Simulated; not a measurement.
# V_O (site 1) in B2O3 (Cmc2_1): charge-transition levels and formation energies

Charge states of V_O (site 1) in B2O3 (Cmc2_1), set against the band edges. Model: a cell of 40 host atoms with 1 O taken out.

Calculated with an electronic-structure code; place-levels on HSE06 runs: charge-transition levels and formation energies with image-charge correction and potential alignment at the atomic sites.

### 1. The starting structure

The cell holds 39 atoms: 16 B and 23 O. Cell: a = 6.203 Å, b = 8.851 Å, c = 9.090 Å, α = 40.4°, β = 67.7°, γ = 71.9°. It derives from B2O3 (space group Cmc2_1). Nearest the centre at fractional (0.622, 0.378, 0.622): B8 at 1.38 Å, B10 at 1.38 Å, O30 at 2.37 Å, O35 at 2.37 Å, O34 at 2.41 Å, O28 at 2.41 Å, O25 at 2.44 Å, O37 at 2.44 Å.

The host's dielectric constants go in as inputs: (3.12, 2.97, 3.02) for the electrons alone, (6.32, 6.24, 6.26) with the ions, from a response run on this crystal (DFPT, PBEsol) at that run's own cell.

The cell's shortest repeat is 6.2 Å.

### 2. The runs of each charge state

Levels follow from differences of total energies between charge states.

The cell holds 1 electron fewer than the neutral one, with a uniform background that keeps it neutral on the whole. The electron count is odd, so at least one spin is unpaired; this run locks the moment at 1 μB.

One of the inputs; charge, spin and start change from state to state.

qp1_M1.ideal/input.yaml

```yaml
crystal:
  lattice:
    - [0.0, -4.62425029, -4.13440522]
    - [7.82613652, 0.0, -4.13440522]
    - [7.82613652, -4.62425029, 0.0]
  atoms:
    - { symbol: B, position: [0.05418, 0.378129, 0.287008] }
    - { symbol: B, position: [0.05418, 0.378129, 0.787008] }
    - { symbol: B, position: [0.55418, 0.878129, 0.287008] }
    - { symbol: B, position: [0.55418, 0.878129, 0.787008] }
    - { symbol: B, position: [0.128129, 0.80418, 0.030683] }
    - { symbol: B, position: [0.128129, 0.80418, 0.530683] }
    - { symbol: B, position: [0.628129, 0.30418, 0.030683] }
    - { symbol: B, position: [0.628129, 0.30418, 0.530683] }
    - { symbol: B, position: [0.462992, 0.469317, 0.19582] }
    - { symbol: B, position: [0.462992, 0.469317, 0.69582] }
    - { symbol: B, position: [0.962992, 0.969317, 0.19582] }
    - { symbol: B, position: [0.962992, 0.969317, 0.69582] }
    - { symbol: B, position: [0.219317, 0.212992, 0.121871] }
    - { symbol: B, position: [0.219317, 0.212992, 0.621871] }
    - { symbol: B, position: [0.719317, 0.712992, 0.121871] }
    - { symbol: B, position: [0.719317, 0.712992, 0.621871] }
    - { symbol: O, position: [0.127588, 0.372402, 0.127598] }
    - { symbol: O, position: [0.127588, 0.372402, 0.627598] }
    - { symbol: O, position: [0.627588, 0.872402, 0.127598] }
    - { symbol: O, position: [0.627588, 0.872402, 0.627598] }
    - { symbol: O, position: [0.122402, 0.877588, 0.122412] }
    - { symbol: O, position: [0.122402, 0.877588, 0.622412] }
    - { symbol: O, position: [0.622402, 0.377588, 0.122412] }
    - { symbol: O, position: [0.622402, 0.377588, 0.622412] }
    - { symbol: O, position: [0.460547, 0.120849, 0.169746] }
    - { symbol: O, position: [0.460547, 0.120849, 0.669746] }
    - { symbol: O, position: [0.960547, 0.620849, 0.169746] }
    - { symbol: O, position: [0.960547, 0.620849, 0.669746] }
    - { symbol: O, position: [0.370849, 0.710547, 0.498859] }
    - { symbol: O, position: [0.370849, 0.710547, 0.998859] }
    - { symbol: O, position: [0.870849, 0.210547, 0.498859] }
    - { symbol: O, position: [0.870849, 0.210547, 0.998859] }
    - { symbol: O, position: [0.080254, 0.001141, 0.289453] }
    - { symbol: O, position: [0.080254, 0.001141, 0.789453] }
    - { symbol: O, position: [0.580254, 0.501141, 0.289453] }
    - { symbol: O, position: [0.580254, 0.501141, 0.789453] }
    - { symbol: O, position: [0.251141, 0.330254, 0.379151] }
    - { symbol: O, position: [0.251141, 0.330254, 0.879151] }
    - { symbol: O, position: [0.751141, 0.830254, 0.379151] }
    - { symbol: O, position: [0.751141, 0.830254, 0.879151] }
  supercell: [1, 1, 1]
  defects: [{ vacancy: 23 }]
total_charge: 1
basis:
  ecutwfc: 420
  xc_grid: 2
hamiltonian:
  xc: pbesol
kpoints:
  mp_grid: { grid: [1, 1, 1] }
magnetization:
  spin_polarized: true
  initial_magnetization: 1
  spin_locking: { lock_magnetization: hard }
scf:
  occupations: { method: fermi_dirac, width: 0.01 }
  max_iter: 80
output:
  forces: true
  charged_corrections:
    epsilon: [3.12, 2.97, 3.02]
    static_epsilon: [6.32, 6.24, 6.26]
    defect_position: [0.622402, 0.377588, 0.622412]
  eigenvalues: true
checkpoint:
  write: "../qp1_M1.ideal.run"
  compress: false
  write_wavefunctions: false
  write_every: 100000
```

Command:

```sh
dft run input.yaml --threads 4 --pin off --max-ram 9420MiB --backend cpu --events-out ev --progress --plain --runs-dir out
```

Exact exchange opens the gap and lessens the self-interaction that spreads bound carriers; this run is a single point, since a relaxation would cost many times more.

The run of this state that the levels use, under HSE06:

qp1_M1.hyb/input.yaml

```yaml
crystal:
  checkpoint: "../qp1_M1.relax.run"
  host: checkpoint
total_charge: 1
basis:
  ecutwfc: 420
  xc_grid: 2
hamiltonian:
  xc: hse06
kpoints:
  mp_grid: { grid: [1, 1, 1] }
magnetization:
  spin_polarized: true
  initial_magnetization: 1
  spin_locking: { lock_magnetization: hard }
scf:
  occupations: { method: fixed }
  max_iter: 80
output:
  forces: true
  charged_corrections:
    epsilon: [3.12, 2.97, 3.02]
    static_epsilon: [6.32, 6.24, 6.26]
    defect_position: [0.622402, 0.377588, 0.622412]
  eigenvalues: true
  eigenstates: { localisation: true }
  populations: true
  efg: {}
  write_density: true
  write_potential: true
  volumetric_format: npy
checkpoint:
  read: "../qp1_M1.relax.run"
  write: "../qp1_M1.hyb.run"
  compress: false
  write_wavefunctions: false
  write_every: 100000
```

First single points under PBEsol at the zone centre alone; times on 4 threads of Arm Neoverse V1, shared host:

```csv
charge,moment (μB),occupations,outcome,time
0,0,fermi-dirac,converged,1.4 s
+1,1,fermi-dirac,converged,3.6 s
+2,0,fermi-dirac,converged,1.7 s
```

Relaxations under PBEsol at the zone centre alone; times on 4 threads of Arm Neoverse V1, shared host:

```csv
charge,moment (μB),occupations,outcome,steps,largest displacement against the far atoms (Å),time
0,0,fixed,converged,5,0.23,5.4 s
+1,1,fixed,converged,6,0.18,12 s
+2,0,fixed,converged,7,0.56,7.9 s
```

Single points under HSE06 at the zone centre alone; times on 4 threads of Arm Neoverse V1, shared host:

```csv
charge,moment (μB),occupations,outcome,time
0,0,fixed,converged,15 s
+1,1,fixed,converged,43 s
+2,0,fixed,converged,15 s
```

Distances (Å) from the ideal centre to the nearest atoms after relaxation with PBEsol:

```csv
charge,moment (μB),1.,2.,3.,4.,5.,6.
0,0,B 1.18,B 1.19,O 2.19,O 2.20,O 2.37,O 2.38
+1,1,B 1.56,B 1.56,O 2.28,O 2.29,O 2.40,O 2.40
+2,0,B 1.94,B 1.94,O 2.33,O 2.33,O 2.40,O 2.40
```

### 3. Placing the levels, PBEsol, the zone centre alone

levels.relax.yaml

```yaml
host:
  run: host.relax.run
states: [q0.relax.run, qp1_M1.relax.run, qp2.relax.run]
chemical_potentials:
  O:
    energy: -558.282649
    dataset: "<sha256 of the dataset>"
```

Command:

```sh
dft place-levels levels.relax.yaml -- --threads 4 --pin off --max-ram 9420MiB
```

Numbers of over 12 decimals in the logs are rounded to 6 here.

Output:

```text
(+2/+1) 2.891 eV above the valence edge, 5.514 eV under the conduction edge; not on the lower envelope
(+1/0) 1.844 eV above the valence edge, 6.561 eV under the conduction edge; not on the lower envelope
(+2/0) 2.368 eV above the valence edge, 6.037 eV under the conduction edge: charges between them are lowest nowhere
formation energy of charge +2: +1.271 eV with the Fermi level at the valence edge
formation energy of charge +1: +4.163 eV with the Fermi level at the valence edge
formation energy of charge 0: +6.007 eV with the Fermi level at the valence edge
  edges by pbesol, gap 8.405 eV; the host is sampled to repeats of 6.20 Å
[... the lines on each state left out ...]
```

It took 0.1 s on 4 threads of Arm Neoverse V1, shared host.

Under PBEsol the gap is 8.41 eV, (+2/+1) 2.89, (+1/0) 1.84 eV; the steps are inverted, so the lowest state changes at (+2/0) 2.37 eV.

### 4. Levels against the band edges, PBEsol, one point at (¼, ¼, ¼)

The energy is taken again at one point at (¼, ¼, ¼), on the same structure.

qp1_M1.quarter/input.yaml, as its differences from qp1_M1.hyb/input.yaml of step 2:

```diff
@@ -8,5 +8,5 @@
 hamiltonian:
-  xc: hse06
+  xc: pbesol
 kpoints:
-  mp_grid: { grid: [1, 1, 1] }
+  mp_grid: { grid: [1, 1, 1], shift: [0.25, 0.25, 0.25] }
 magnetization:
@@ -33,3 +33,3 @@
   read: "../qp1_M1.relax.run"
-  write: "../qp1_M1.hyb.run"
+  write: "../qp1_M1.quarter.run"
   compress: false
```

It took 9.2 s on 4 threads; peak memory 0.77 GiB; 35 s of CPU time.

levels.quarter.yaml

```yaml
host:
  run: host.quarter.run
states: [q0.quarter.run, qp1_M1.quarter.run, qp2.quarter.run]
geometry_from:
  q0.quarter.run: q0.relax.run
  qp1_M1.quarter.run: qp1_M1.relax.run
  qp2.quarter.run: qp2.relax.run
  host.quarter.run: host.relax.run
chemical_potentials:
  O:
    energy: -558.282649
    dataset: "<sha256 of the dataset>"
```

Command:

```sh
dft place-levels levels.quarter.yaml -- --threads 4 --pin off --max-ram 9420MiB
```

Output:

```text
[...]
formation energy of charge +2: +1.318 eV with the Fermi level at the valence edge
formation energy of charge +1: +4.262 eV with the Fermi level at the valence edge
formation energy of charge 0: +6.160 eV with the Fermi level at the valence edge
  edges by pbesol, gap 8.413 eV; the host is sampled to repeats of 6.20 Å
[... the lines on each state left out ...]
```

The job ended after 0.18 s (4 threads).

Under PBEsol the gap is 8.41 eV, (+2/+1) 2.94, (+1/0) 1.90 eV; the steps are inverted, so the lowest state changes at (+2/0) 2.42 eV; the stage before (PBEsol, at other k-points) gave a gap of 8.41 eV and levels within 0.05 eV of these.

### 5. What a wrong or other choice does

The levels are placed again with one choice changed, to see how much they rest on it.

levels.quarter.try.yaml is levels.quarter.yaml with these lines changed:

```diff
+epsilon: 1.0001
+static_epsilon: 1.0001
```

Command:

```sh
dft place-levels levels.quarter.try.yaml -- --threads 4 --pin off --max-ram 9420MiB
```

Output:

```text
(+2/+1) 1.695 eV beneath the valence edge (-2.110 eV without the band-filling correction), in the valence band
(+1/0) 0.206 eV above the valence edge, 8.207 eV under the conduction edge
formation energy of charge +2: +7.649 eV with the Fermi level at the valence edge
formation energy of charge +1: +5.954 eV with the Fermi level at the valence edge
formation energy of charge 0: +6.160 eV with the Fermi level at the valence edge
  edges by pbesol, gap 8.413 eV; the host is sampled to repeats of 6.20 Å
[... the lines on each state left out ...]
```

It took 0.17 s on 4 threads of Arm Neoverse V1, shared host.

The change: no screening of the image charge.

Levels in eV above the valence top; the changed ones are not the defect's:

```csv
,gap (eV),(+2/+1),(+1/0)
changed,8.41,-1.70,0.21
as set up,8.41,2.94,1.90
```

The largest shift is 4.64 eV, band-filling terms included.

### 6. place-levels, PBEsol, a 2×2×2 shifted mesh

The energy is taken again at a 2×2×2 shifted mesh, on the same structure.

qp1_M1.mesh/input.yaml

```yaml
crystal:
  checkpoint: "../qp1_M1.relax.run"
  host: checkpoint
total_charge: 1
basis:
  ecutwfc: 420
  xc_grid: 2
hamiltonian:
  xc: pbesol
kpoints:
  mp_grid: { grid: [2, 2, 2], shift: [0.5, 0.5, 0.5] }
magnetization:
  spin_polarized: true
  initial_magnetization: 1
  spin_locking: { lock_magnetization: hard }
scf:
  occupations: { method: fixed }
  max_iter: 80
output:
  forces: true
  charged_corrections:
    epsilon: [3.12, 2.97, 3.02]
    static_epsilon: [6.32, 6.24, 6.26]
    defect_position: [0.622402, 0.377588, 0.622412]
  eigenvalues: true
checkpoint:
  read: "../qp1_M1.relax.run"
  write: "../qp1_M1.mesh.run"
  compress: false
  write_wavefunctions: false
  write_every: 100000
```

Wall time 16 s (4 threads); peak memory 1.1 GiB; 62 s of CPU time.

levels.mesh.yaml

```yaml
host:
  run: host.mesh.run
states: [q0.mesh.run, qp1_M1.mesh.run, qp2.mesh.run]
geometry_from:
  q0.mesh.run: q0.relax.run
  qp1_M1.mesh.run: qp1_M1.relax.run
  qp2.mesh.run: qp2.relax.run
  host.mesh.run: host.relax.run
chemical_potentials:
  O:
    energy: -558.282649
    dataset: "<sha256 of the dataset>"
```

Command:

```sh
dft place-levels levels.mesh.yaml -- --threads 4 --pin off --max-ram 9420MiB
```

Output:

```text
[...]
formation energy of charge +2: +1.325 eV with the Fermi level at the valence edge
formation energy of charge +1: +4.342 eV with the Fermi level at the valence edge
formation energy of charge 0: +6.297 eV with the Fermi level at the valence edge
  edges by pbesol, gap 8.419 eV; the host is sampled to repeats of 12.41 Å
[... the lines on each state left out ...]
```

Elapsed: 0.18 s, on 4 threads.

Under PBEsol the gap is 8.42 eV, (+2/+1) 3.02, (+1/0) 1.95 eV; the steps are inverted, so the lowest state changes at (+2/0) 2.49 eV.

### 7. A changed set-up

In this try the input is made faulty on purpose, to show what that does.

A choice is tested by changing it alone.

levels.mesh.try.yaml is levels.mesh.yaml with these lines changed:

```diff
+epsilon: [3.12, 2.97, 3.02]
+static_epsilon: [3.12, 2.97, 3.02]
```

Command:

```sh
dft place-levels levels.mesh.try.yaml -- --threads 4 --pin off --max-ram 9420MiB
```

Output:

```text
[...]
formation energy of charge +2: +2.706 eV with the Fermi level at the valence edge
formation energy of charge +1: +4.687 eV with the Fermi level at the valence edge
formation energy of charge 0: +6.297 eV with the Fermi level at the valence edge
  edges by pbesol, gap 8.419 eV; the host is sampled to repeats of 12.41 Å
[... the lines on each state left out ...]
```

Run time: 0.17 s. Hardware: 4 threads of Arm Neoverse V1, shared host.

The change: the electronic dielectric constant for relaxed ions.

Levels in eV above the valence top; the changed ones are not the defect's:

```csv
,gap (eV),(+2/+1),(+1/0)
changed,8.42,1.98,1.61
as set up,8.42,3.02,1.95
```

The largest shift is 1.04 eV.

### 8. place-levels, PBEsol, a 2×2×2 Γ-centred mesh

The energy is taken again at a 2×2×2 Γ-centred mesh, on the same structure.

qp1_M1.mesh0/input.yaml, as its differences from qp1_M1.mesh/input.yaml of step 6:

```diff
@@ -10,3 +10,3 @@
 kpoints:
-  mp_grid: { grid: [2, 2, 2], shift: [0.5, 0.5, 0.5] }
+  mp_grid: { grid: [2, 2, 2] }
 magnetization:
@@ -27,3 +27,3 @@
   read: "../qp1_M1.relax.run"
-  write: "../qp1_M1.mesh.run"
+  write: "../qp1_M1.mesh0.run"
   compress: false
```

Elapsed: 14 s, on 4 threads; peak memory 1.4 GiB.

levels.mesh0.yaml

```yaml
host:
  run: host.mesh0.run
states: [q0.mesh0.run, qp1_M1.mesh0.run, qp2.mesh0.run]
geometry_from:
  q0.mesh0.run: q0.relax.run
  qp1_M1.mesh0.run: qp1_M1.relax.run
  qp2.mesh0.run: qp2.relax.run
  host.mesh0.run: host.relax.run
chemical_potentials:
  O:
    energy: -558.282649
    dataset: "<sha256 of the dataset>"
```

Command:

```sh
dft place-levels levels.mesh0.yaml -- --threads 4 --pin off --max-ram 9420MiB
```

Output:

```text
[...]
formation energy of charge +2: +1.325 eV with the Fermi level at the valence edge
formation energy of charge +1: +4.343 eV with the Fermi level at the valence edge
formation energy of charge 0: +6.297 eV with the Fermi level at the valence edge
  edges by pbesol, gap 8.419 eV; the host is sampled to repeats of 12.41 Å
[... the lines on each state left out ...]
```

The job ended after 0.19 s (4 threads).

Under PBEsol the gap is 8.42 eV, (+2/+1) 3.02, (+1/0) 1.95 eV; the steps are inverted, so the lowest state changes at (+2/0) 2.49 eV.

### 9. A changed set-up

The levels are placed again with one choice changed, to see how much they rest on it.

levels.mesh0.try.yaml is levels.mesh0.yaml with these lines changed:

```diff
+epsilon: 500.0
+static_epsilon: 500.0
```

Command:

```sh
dft place-levels levels.mesh0.try.yaml -- --threads 4 --pin off --max-ram 9420MiB
```

Output:

```text
[...]
formation energy of charge +2: +0.059 eV with the Fermi level at the valence edge
formation energy of charge +1: +4.026 eV with the Fermi level at the valence edge
formation energy of charge 0: +6.297 eV with the Fermi level at the valence edge
  edges by pbesol, gap 8.419 eV; the host is sampled to repeats of 12.41 Å
[... the lines on each state left out ...]
```

Elapsed: 0.18 s, on 4 threads of Arm Neoverse V1, shared host.

The change: a very large dielectric constant, which removes the point-charge term and changes the alignment.

Levels in eV above the valence top; the changed ones are not the defect's:

```csv
,gap (eV),(+2/+1),(+1/0)
changed,8.42,3.97,2.27
as set up,8.42,3.02,1.95
```

The largest shift is 0.95 eV.

### 10. place-levels, PBEsol, a 3×3×3 Γ-centred mesh

The energy is taken again at a 3×3×3 Γ-centred mesh, on the same structure.

qp1_M1.mesh3/input.yaml, as its differences from qp1_M1.mesh0/input.yaml of step 8:

```diff
@@ -10,3 +10,3 @@
 kpoints:
-  mp_grid: { grid: [2, 2, 2] }
+  mp_grid: { grid: [3, 3, 3] }
 magnetization:
@@ -27,3 +27,3 @@
   read: "../qp1_M1.relax.run"
-  write: "../qp1_M1.mesh0.run"
+  write: "../qp1_M1.mesh3.run"
   compress: false
```

Wall time 52 s (4 threads); peak memory 1.6 GiB.

levels.mesh3.yaml

```yaml
host:
  run: host.mesh3.run
states: [q0.mesh3.run, qp1_M1.mesh3.run, qp2.mesh3.run]
geometry_from:
  q0.mesh3.run: q0.relax.run
  qp1_M1.mesh3.run: qp1_M1.relax.run
  qp2.mesh3.run: qp2.relax.run
  host.mesh3.run: host.relax.run
chemical_potentials:
  O:
    energy: -558.282649
    dataset: "<sha256 of the dataset>"
```

Command:

```sh
dft place-levels levels.mesh3.yaml -- --threads 4 --pin off --max-ram 9420MiB
```

Output:

```text
[...]
formation energy of charge +2: +1.325 eV with the Fermi level at the valence edge
formation energy of charge +1: +4.342 eV with the Fermi level at the valence edge
formation energy of charge 0: +6.296 eV with the Fermi level at the valence edge
  edges by pbesol, gap 8.419 eV; the host is sampled to repeats of 18.61 Å
[... the lines on each state left out ...]
```

The job ended after 0.2 s (4 threads).

Under PBEsol the gap is 8.42 eV, (+2/+1) 3.02, (+1/0) 1.95 eV; the steps are inverted, so the lowest state changes at (+2/0) 2.49 eV.

(Part 1 of 2 ends here.)

[Logs are printed without paths, hosts, clocks, repeated set-up lines and the standing remarks that a program may print on its own settings, such as how far it seeks lower states.]

[Hosts, paths, dates, database ids (printed as entryN), source tags and the programs' standing remarks are cut or masked in the printed files.]

[Where a table of states has a column of steps, it counts the stored structures, which are thinned; the runs took as many ionic steps or more.]

[A defect's name tells the site on which it was built; relaxed atoms can leave that site.]

[For some hosts the program warned that the k-mesh of the response run may be too coarse for force constants and the static dielectric constant; such warnings are not shown here.]
